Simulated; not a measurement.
## RbCl (Pm-3m): vibrational entropy S against temperature, fitted and tested on a withheld row

System: RbCl (Pm-3m), 1 Rb and 1 Cl in the cell. Cell as run: a = 3.785, b = 3.785, c = 3.785 Å, angles 90.0, 90.0, 90.0°, 2 atoms. From the study “RbCl (Pm-3m): phonons and vibrational spectra”.

Method: DFT LDA, scalar-relativistic, plane waves, PAW; PAW set soft_1. Settings shared by all rows: cutoff 420 eV, 8×8×8 k-mesh, 4×4×4 q-mesh, fixed occupations, PAW set soft 1. Without the field, the optical modes at Γ form one degenerate level at 120 cm⁻¹. With the macroscopic field of the longitudinal modes the top of the zone-centre spectrum lies at 183 cm⁻¹, against 120 cm⁻¹ without it. These are harmonic frequencies at zero temperature: anharmonic shifts, linewidths and thermal expansion are left out.

Harmonic thermodynamic functions per atom, from the density of states. Interpolated from a 4×4×4 q mesh.

The table, with one value held back:

```
temperature (K)  vibrational entropy S (J/mol-atom/K)
              0                                  0.00
             50                                  7.41
            100                                 19.33
            200                                 34.89
            300                                 44.66
            400                                 51.72
            500                                 57.22
            600                                 61.74
            700                                     ?
            800                                 68.88
            900                                 71.81
           1000                                 74.44
```

Fit the rows given and predict the vibrational entropy S at temperature = 700 K.

**Law.** At high temperature the harmonic entropy is S = 3R [ln(T/θ₀) + 1] + b/T², with kθ₀ the geometric mean of ħω, so S − 3R ln T is a straight line in 1/T² (3R = 24.943 J/(mol K), T in K). Only rows from 300 K up are used. In symbols, S − 3R ln T = c0 + c1 (10⁴/T²), with vibrational entropy S in J/mol-atom/K.

**Fit.** Least squares on 7 rows: the means are 0.0399084 for 10⁴/T² and -97.7912 for S − 3R ln T; the sums about the means are Sxx = 0.00797109 and Sxy = 0.0203547. So c1 = Sxy/Sxx = 2.5536 and c0 = -97.7912 − c1 × 0.0399084 = -97.8931.

```
temperature (K)    10⁴/T²  S − 3R ln T  computed     fit  computed − fit
            300   0.11111     -97.6117     44.66  44.662          -0.002
            400    0.0625     -97.7275     51.72  51.714           0.006
            500      0.04     -97.7935     57.22  57.222          -0.002
            600  0.027778     -97.8212     61.74  61.739           0.001
            800  0.015625     -97.8569     68.88  68.884          -0.004
            900  0.012346     -97.8649     71.81  71.813          -0.003
           1000      0.01     -97.8629     74.44  74.435           0.005
```

The intercept is 3R (1 − ln θ₀), so θ₀ = exp(1 − c0/3R) = 138 K, or 95.7 cm⁻¹.

**Prediction.** At temperature = 700 K, 10⁴/T² = 0.020408, the fit gives S − 3R ln T = -97.8410, so the law predicts 65.565 J/mol-atom/K. The computed value is 65.57 J/mol-atom/K, within one unit of its last digit of the prediction. The row lies between fitted rows, so this is an interpolation.

The run (DFPT phonons, LDA, RbCl, 2 atoms, k-mesh 8×8×8, cutoff 420 eV, q-mesh 4×4×4) took 79 s on 4 threads of Arm Neoverse V1, shared host.

[Logs are printed without paths, hosts, clocks, repeated set-up lines and the standing remarks that a program may print on its own settings, such as how far it seeks lower states.]

[Hosts, paths, dates, database ids (printed as entryN), source tags and the programs' standing remarks are cut or masked in the printed files.]
